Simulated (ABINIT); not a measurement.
# Quasiparticle gap of CaF2 (Fluorite) in ABINIT, part 2 of 2

Wanted: ground state, empty states, screening and self-energy for CaF2 (Fluorite).

ABINIT 10.8.3; PBE and many-body steps on it, plane waves. Known limits of the many-body steps: not at the basis limit.

So far. Step 2 (Ground state): The gap is indirect, with the least direct gap 0.25 eV higher. Step 3 (Bands along the symmetry lines): The gap is 7.332 eV, as in the run before at this level.

## 4. Empty states on the mesh, 6×6×6 mesh, 98 bands

Level of this step: DFT, PBE, plane waves, norm-conserving pseudopotentials (ABINIT).

The sums over transitions need many empty states on a uniform mesh; this step solves for them.

The input, run.abi:

```
acell 3*1.0 Angstrom
rprim 
  0.000000000000 2.731000000000 2.731000000000
  2.731000000000 0.000000000000 2.731000000000
  2.731000000000 2.731000000000 -0.000000000000
ntypat 2
znucl 20 9
natom 3
typat 1 2 2
xred 
  0.000000000000 0.000000000000 0.000000000000
  0.250000000000 0.250000000000 0.250000000000
  0.750000000000 0.750000000000 0.750000000000
pp_dirpath "pseudos"
pseudos "Ca.upf, F.upf"
ecut 36
ngkpt 6 6 6
nshiftk 1
shiftk 0 0 0
kptopt 1
chksymbreak 0
irdden 1
istwfk *1
nband 98
prtvol 0
optdriver 6
gwr_task "HDIAGO"
paral_kgb 0
occopt 1
indata_prefix "in"
outdata_prefix "out"
tmpdata_prefix "tmp"
```

Started as:

```console
$ OMP_NUM_THREADS=1 mpirun -n 4 abinit run.abi > log
```

Numbers of over 12 decimals in the logs are rounded to 6 here.

Output:

```text
[banner, memory and clock lines left out]
.Version 10.8.3 of ABINIT. v10.8.2 released Aug 2026.

 Symmetries : space group Fm -3 m (#225); Bravais cF (face-center cubic)
[... echo of the input left out ...]
== DATASET  1 ==================================================================
-   mpi_nproc: 4, omp_nthreads: 1 (-1 if OMP is not activated)

--- !DatasetInfo
iteration_state: {dtset: 1, }
dimensions: {natom: 3, nkpt: 16, mband: 98, nsppol: 1, nspinor: 1, nspden: 1, mpw: 2874, }
cutoff_energies: {ecut:  36.0, pawecutdg:  -1.0, }
electrons: {nelect:   2.40000000E+01, charge:   0.00000000E+00, occopt:   1.00000000E+00, tsmear:   1.00000000E-02, }

.Using double precision arithmetic; gwpc =  8

- Reading GS density from: in_DEN

--- Pseudopotential description ------------------------------------------------
- Ca Generated using ONCVPSP code by D. R. Hamann
- 20.00000  10.00000  171031                  znucl, zion, pspdat
12 -101130 2 -1 1766                          pspcod,pspxc,lmax,lloc,mmax
     nproj     2     2     2
  pspatm : epsatm=   12.33471919
         --- l  ekb(1:nproj) -->
             0   10.063789    0.972391
             1    3.049878    0.471799
             2   -3.406671   -1.078890
 pspatm: atomic psp has been read  and splines computed

- F Generated using ONCVPSP code by D. R. Hamann
-  9.00000   7.00000  171031                  znucl, zion, pspdat
12 -101130 2 -1 832                           pspcod,pspxc,lmax,lloc,mmax
     nproj     2     2     1
  pspatm : epsatm=    4.87625608
         --- l  ekb(1:nproj) -->
             0    6.519403    1.070094
             1   -3.955629   -1.291931
             2   -2.441503
 pspatm: atomic psp has been read  and splines computed

   5.30093553E+02                                ecore*ucvol(ha*bohr**3)

 Total charge density [el/Bohr^3]
)     Maximum=    1.4530E+00  at reduced coord.    0.7500    0.7750    0.8000
)     Minimum=    9.0567E-04  at reduced coord.    0.5000    0.5000    0.5000
   Integrated=    2.4000E+01

 === KS gaps after direct diagonalization ===
 Indirect band gap semiconductor
 Fundamental gap:     7.332 (eV)
   VBM:     1.210 (eV) at k: [ 5.0000E-01,  5.0000E-01,  0.0000E+00]
   CBM:     8.542 (eV) at k: [ 0.0000E+00,  0.0000E+00,  0.0000E+00]
 Direct gap:         7.585 (eV) at k: [ 0.0000E+00,  0.0000E+00,  0.0000E+00]

== END DATASET(S) ==============================================================

 -outvars: echo values of variables after computation  --------
           etotal      0.0000000000E+00
            nband          98
             nkpt          16
          spgroup         225
 [... the other variables as echoed above ...]

 Calculation completed.
```

Wall time 57 s (4 MPI ranks of Arm Neoverse V2, shared host); peak memory 2 GiB; 3.8 min of CPU time.

This step gave:

```
gap                                                           : 7.332 eV
k of the valence top                                          : 0.5, 0.5, 0
k of the conduction bottom                                    : 0, 0, 0
least direct gap                                              : 7.585 eV
k points computed                                             : 16
lowest point of the top converged band, above the valence top : 82.1210 eV
```

On this mesh the gap is 7.332 eV.

## 5. Screening, 6×6×6 mesh, 90 bands, screening to 149.7 eV

The RPA dielectric matrix is built and inverted for each q.

This step: RPA screening on PBE, plane waves, norm-conserving pseudopotentials.

run.abi: that of step 4 with these lines changed.

```diff
@@ -21,10 +21,11 @@
 chksymbreak 0
-irdden 1
 istwfk *1
-nband 98
-prtvol 0
-optdriver 6
-gwr_task "HDIAGO"
-paral_kgb 0
 occopt 1
+irdwfk 1
+optdriver 3
+nband 90
+ecuteps 5.5
+inclvkb 2
+awtr 1
+symchi 1
 indata_prefix "in"
```

Output:

```text
.Version 10.8.3 of ABINIT. v10.8.2 released Aug 2026.

 Symmetries : space group Fm -3 m (#225); Bravais cF (face-center cubic)
[... echo of the input left out ...]
== DATASET  1 ==================================================================
-   mpi_nproc: 4, omp_nthreads: 1 (-1 if OMP is not activated)

--- !DatasetInfo
iteration_state: {dtset: 1, }
dimensions: {natom: 3, nkpt: 16, mband: 90, nsppol: 1, nspinor: 1, nspden: 1, mpw: 2874, }
cutoff_energies: {ecut:  36.0, pawecutdg:  -1.0, }
electrons: {nelect:   2.40000000E+01, charge:   0.00000000E+00, occopt:   1.00000000E+00, tsmear:   1.00000000E-02, }

 SCREENING: Calculation of the susceptibility and dielectric matrices

 Based on a program developped by R.W. Godby, V. Olevano, G. Onida, and L. Reining.
 Incorporated in ABINIT by V. Olevano, G.-M. Rignanese, and M. Torrent.
.Using double precision arithmetic ; gwpc =  8

[... cell and pseudopotentials left out ...]
--------------------------------------------------------------------------------

 ==== K-mesh for the wavefunctions ====
 Number of points in the irreducible wedge :    16
[... list of points left out ...]
 Together with 48 symmetry operations and time-reversal symmetry
 yields   216 points in the full Brillouin Zone.

 ==== Q-mesh for the screening function ====
 Number of points in the irreducible wedge :    16
[... list of points left out ...]
 Together with 48 symmetry operations and time-reversal symmetry
 yields   216 points in the full Brillouin Zone.

 setmesh: FFT mesh size selected  =    27x   27x   27
          total number of points  =        19683

 vcoul_init : cutoff-mode = AUXILIARY_FUNCTION
 q-points for optical limit:   1
     1)      0.000010    0.000020    0.000030

- screening: taking advantage of time-reversal symmetry
- Maximum band index for partially occupied states nbvw = 12
- Remaining bands to be divided among processors   nbcw = 78
- Number of bands treated by each node ~19

 Number of electrons calculated from density =   24.0000; Expected =   24.0000
 average of density, n =  0.087301
 r_s =    1.3984
 omega_plasma =   28.5013 [eV]

 calculating chi0 at frequencies [eV] :
  1    0.000000E+00    0.000000E+00
  2    0.000000E+00    2.850135E+01

--------------------------------------------------------------------------------
  q-point number  1        q = ( 0.000000, 0.000000, 0.000000) [r.l.u.]
--------------------------------------------------------------------------------
[... chi0 elements left out ...]
 For q-point:  0.000010 0.000020 0.000030
  dielectric constant =   2.1807
  dielectric constant without local fields =   2.3594

  Average fulfillment of the sum rule on Im[epsilon] for q-point    1 :     58.74  [%]
[... wings left out ...]
  q-point number  2        q = ( 0.166667, 0.000000, 0.000000) [r.l.u.]
--------------------------------------------------------------------------------
[... chi0 elements left out ...]
  Average fulfillment of the sum rule on Im[epsilon] for q-point    2 :     73.09  [%]

 [... 14 further q-points ...]
```

Run time: 92 s. Hardware: 4 MPI ranks; peak memory 1.1 GiB; 6.1 min of CPU time.

This step gave:

```yaml
eps_infinity_with_local_fields_on_this_mesh_along_the_program_s_q_direction: 2.181
the_same_without_local_fields: 2.359
plasma_frequency: 28.50 eV
plane_waves_in_the_screening_matrix: 169
```

Local fields lower ε∞ by 8 %.

## 6. Self-energy, 6×6×6 mesh, 90 bands, screening to 149.7 eV

The self-energy is evaluated for the states that the input lists, and the levels follow from it, in one-shot runs by the linearised quasiparticle equation.

This step: G0W0 on PBE, plane waves, norm-conserving pseudopotentials.

run.abi: that of step 5 with these lines changed.

```diff
@@ -24,8 +24,17 @@
 irdwfk 1
-optdriver 3
+optdriver 4
 nband 90
+gwcalctyp 0
+ecutsigx 36
+symsigma 1
+nkptgw 2
+kptgw 
+  0.5000000000 0.5000000000 0.0000000000
+  0.0000000000 0.0000000000 0.0000000000
+bdgw 
+  10 14
+  10 15
 ecuteps 5.5
-inclvkb 2
-awtr 1
-symchi 1
+irdscr 1
+ppmodel 1
 indata_prefix "in"
```

Output:

```text
.Version 10.8.3 of ABINIT. v10.8.2 released Aug 2026.

 Symmetries : space group Fm -3 m (#225); Bravais cF (face-center cubic)
[... echo of the input left out ...]
== DATASET  1 ==================================================================
-   mpi_nproc: 4, omp_nthreads: 1 (-1 if OMP is not activated)

--- !DatasetInfo
iteration_state: {dtset: 1, }
dimensions: {natom: 3, nkpt: 16, mband: 90, nsppol: 1, nspinor: 1, nspden: 1, mpw: 2874, }
cutoff_energies: {ecut:  36.0, pawecutdg:  -1.0, }
electrons: {nelect:   2.40000000E+01, charge:   0.00000000E+00, occopt:   1.00000000E+00, tsmear:   1.00000000E-02, }

 SIGMA: Calculation of the GW corrections

 Based on a program developped by R.W. Godby, V. Olevano, G. Onida, and L. Reining.
 Incorporated in ABINIT by V. Olevano, G.-M. Rignanese, and M. Torrent.
.Using double precision arithmetic ; gwpc =  8

[... cell and pseudopotentials left out ...]
--------------------------------------------------------------------------------

 ==== K-mesh for the wavefunctions ====
 Number of points in the irreducible wedge :    16
[... list of points left out ...]
 Together with 48 symmetry operations and time-reversal symmetry
 yields   216 points in the full Brillouin Zone.

 ==== Q-mesh for screening function ====
 Number of points in the irreducible wedge :    16
[... list of points left out ...]
 Together with 48 symmetry operations and time-reversal symmetry
 yields   216 points in the full Brillouin Zone.

 vcoul_init : cutoff-mode = AUXILIARY_FUNCTION
 q-points for optical limit:   1
     1)      0.000010    0.000020    0.000030
 setmesh: FFT mesh size selected  =    40x   40x   40
          total number of points  =        64000

 Number of electrons calculated from density =   24.0000; Expected =   24.0000
 average of density, n =  0.087301
 r_s =    1.3984
 omega_plasma =   28.5013 [eV]

 === KS Band Gaps ===
  >>>> For spin  1
   Minimum direct gap =   7.5850 [eV], located at k-point      :   0.0000  0.0000  0.0000
   Fundamental gap    =   7.3322 [eV], Top of valence bands at :   0.5000  0.5000  0.0000
                                       Bottom of conduction at :   0.0000  0.0000  0.0000
 SIGMA fundamental parameters:
 PLASMON POLE MODEL  1
 number of plane-waves for SigmaX                 2741
 number of plane-waves for SigmaC and W            169
 number of plane-waves for wavefunctions          2741
 number of bands                                    90
 number of independent spin polarizations            1
 number of spinorial components                      1
 number of k-points in IBZ                          16
 number of q-points in IBZ                          16
 number of symmetry operations                      48
 number of k-points in BZ                          216
 number of q-points in BZ                          216
 number of frequencies for dSigma/dE                 9
 frequency step for dSigma/dE [eV]                0.25
 number of omega for Sigma on real axis              0
 max omega for Sigma on real axis  [eV]           0.00
 zcut for avoiding poles [eV]                     0.10

 EPSILON^-1 parameters (SCR file):
 dimension of the eps^-1 matrix on file            169
 dimension of the eps^-1 matrix used               169
 number of plane-waves for wavefunctions          2741
 number of bands                                    90
 number of q-points in IBZ                          16
 number of frequencies                               2
 number of real frequencies                          1
 number of imag frequencies                          1

 matrix elements of self-energy operator (all in [eV])

 Perturbative Calculation

--- !SelfEnergy_ee
iteration_state: {dtset: 1, }
kpoint     : [   0.500,    0.500,    0.000, ]
spin       : 1
KS_gap     :    8.145
QP_gap     :   12.541
Delta_QP_KS:    4.396
data: !SigmaeeData |
     Band     E0 <VxcDFT>   SigX SigC(E0)      Z dSigC/dE  Sig(E)    E-E0       E
       10   0.851 -22.573 -30.137   5.068   0.817  -0.224 -24.613  -2.040  -1.189
       11   0.851 -22.573 -30.137   5.068   0.817  -0.224 -24.613  -2.040  -1.189
       12   1.210 -23.182 -30.767   5.155   0.816  -0.225 -25.166  -1.984  -0.775
       13   9.354 -13.312  -7.386  -3.178   0.878  -0.139 -10.900   2.412  11.766
       14  10.751 -15.901  -8.408  -3.732   0.874  -0.144 -12.614   3.287  14.038

--- !SelfEnergy_ee
iteration_state: {dtset: 1, }
kpoint     : [   0.000,    0.000,    0.000, ]
spin       : 1
KS_gap     :    7.585
QP_gap     :   10.581
Delta_QP_KS:    2.996
data: !SigmaeeData |
     Band     E0 <VxcDFT>   SigX SigC(E0)      Z dSigC/dE  Sig(E)    E-E0       E
       10   0.957 -22.744 -30.353   5.096   0.817  -0.224 -24.797  -2.053  -1.096
       11   0.957 -22.744 -30.353   5.096   0.817  -0.224 -24.797  -2.053  -1.096
       12   0.957 -22.744 -30.353   5.096   0.817  -0.224 -24.797  -2.053  -1.096
       13   8.542  -9.286  -5.120  -3.108   0.891  -0.122  -8.343   0.943   9.485
       14  10.399 -14.763  -7.265  -3.792   0.876  -0.142 -11.517   3.246  13.645
       15  10.399 -14.763  -7.265  -3.792   0.876  -0.142 -11.517   3.246  13.645

== END DATASET(S) ==============================================================
================================================================================

 -outvars: echo values of variables after computation  --------
           etotal      0.0000000000E+00
            nband          90
             nkpt          16
          spgroup         225
 [... the other variables as echoed above ...]

 Calculation completed.
```

Elapsed: 9.7 s, on 4 MPI ranks; peak memory 1.1 GiB.

Numbers from this step:

```yaml
g0w0_gap_on_the_points_computed: 10.26 eV
starting_gap_on_the_mesh: 7.332 eV
k_of_the_valence_top: 0.5, 0.5, 0
k_of_the_conduction_bottom: 0, 0, 0
z_at_the_valence_top: 0.816
z_at_the_conduction_bottom: 0.891
least_direct_g0w0_gap_on_the_computed_points: 10.58 eV
```

The gap on the mesh goes from 7.33 eV to 10.26 eV, a correction of +2.93 eV.

Limits: finite bands, cutoff and mesh. v1 is the top filled band, c1 the lowest empty one. Levels before and after the correction, in eV, zero at the valence-band top of each column:

```tsv
	conduction bottom	valence top
Kohn-Sham	7.33	0.00
G0W0	10.26	0.00
```

```tsv
	level	energy (eV)
Kohn-Sham	(0.5 0.5 0) v3-v2	-0.358
Kohn-Sham	(0.5 0.5 0) v1	0.000
Kohn-Sham	(0.5 0.5 0) c1	8.145
Kohn-Sham	(0.5 0.5 0) c2	9.541
Kohn-Sham	Γ v3-v1	-0.253
Kohn-Sham	Γ c1	7.332
Kohn-Sham	Γ c2-c3	9.190
G0W0	(0.5 0.5 0) v3-v2	-0.414
G0W0	(0.5 0.5 0) v1	0.000
G0W0	(0.5 0.5 0) c1	12.541
G0W0	(0.5 0.5 0) c2	14.813
G0W0	Γ v3-v1	-0.321
G0W0	Γ c1	10.260
G0W0	Γ c2-c3	14.420
```

## 7. Where the time went

Times are wall times on 4 MPI ranks of Arm Neoverse V2, shared host, good to a factor of about two.

```tsv
step	time	share	memory (GiB)
ground state	7.3 s	4 %	0.29
bands along the symmetry lines	11 s	6 %	0.29
empty states on the mesh	57 s	32 %	2.0
screening	92 s	52 %	1.1
self-energy	9.7 s	5 %	1.1
```

## 8. What came out

```json
{
  "PBE gap": "7.33 eV, indirect",
  "G0W0 gap on the mesh": "10.26 eV",
  "GW settings": "6×6×6 mesh, 90 bands, screening to 149.7 eV, Godby-Needs plasmon pole",
  "known limits": "not at the basis limit"
}
```

In words: G0W0 moves the gap on the mesh from 7.33 eV to 10.26 eV (+2.93 eV), with Z of 0.82 and 0.89 at the edges. Local fields lower the RPA ε∞ on this mesh from 2.36 to 2.18. Only 2 of the mesh's irreducible points were corrected, so a valley elsewhere could overtake. The dearest step here is «screening». Bands and cutoff are finite, so the gap is not at the basis limit. The miss can reach some tenths of an eV and take either sign; the mesh is an error of its own. In the G0W0 run levels were corrected at 2 k points alone, so a gap called «on the mesh» is the least over those, and an edge elsewhere would be missed.

[Paths, hosts, dates, memory and timing lines, banners, echoed tables and standing remarks are left out of the program output.]

[Logs are printed without paths, hosts, clocks, repeated set-up lines and the standing remarks that a program may print on its own settings, such as how far it seeks lower states.]

[Runs of the session that timed out or met a known fault of the program may be left out.]

[Hosts, paths, dates, database ids (printed as entryN), source tags and the programs' standing remarks are cut or masked in the printed files.]

[G0W0 gaps are taken among the corrected bands and points alone; a level outside them can change the order at an edge.]

[Where the unnamed code stands beside ABINIT at settings called matched, ABINIT's density can come from a denser mesh and the files from another edition; pairs whose starting gaps differed by over 0.03 eV were left out, so agreement reads better than it is.]
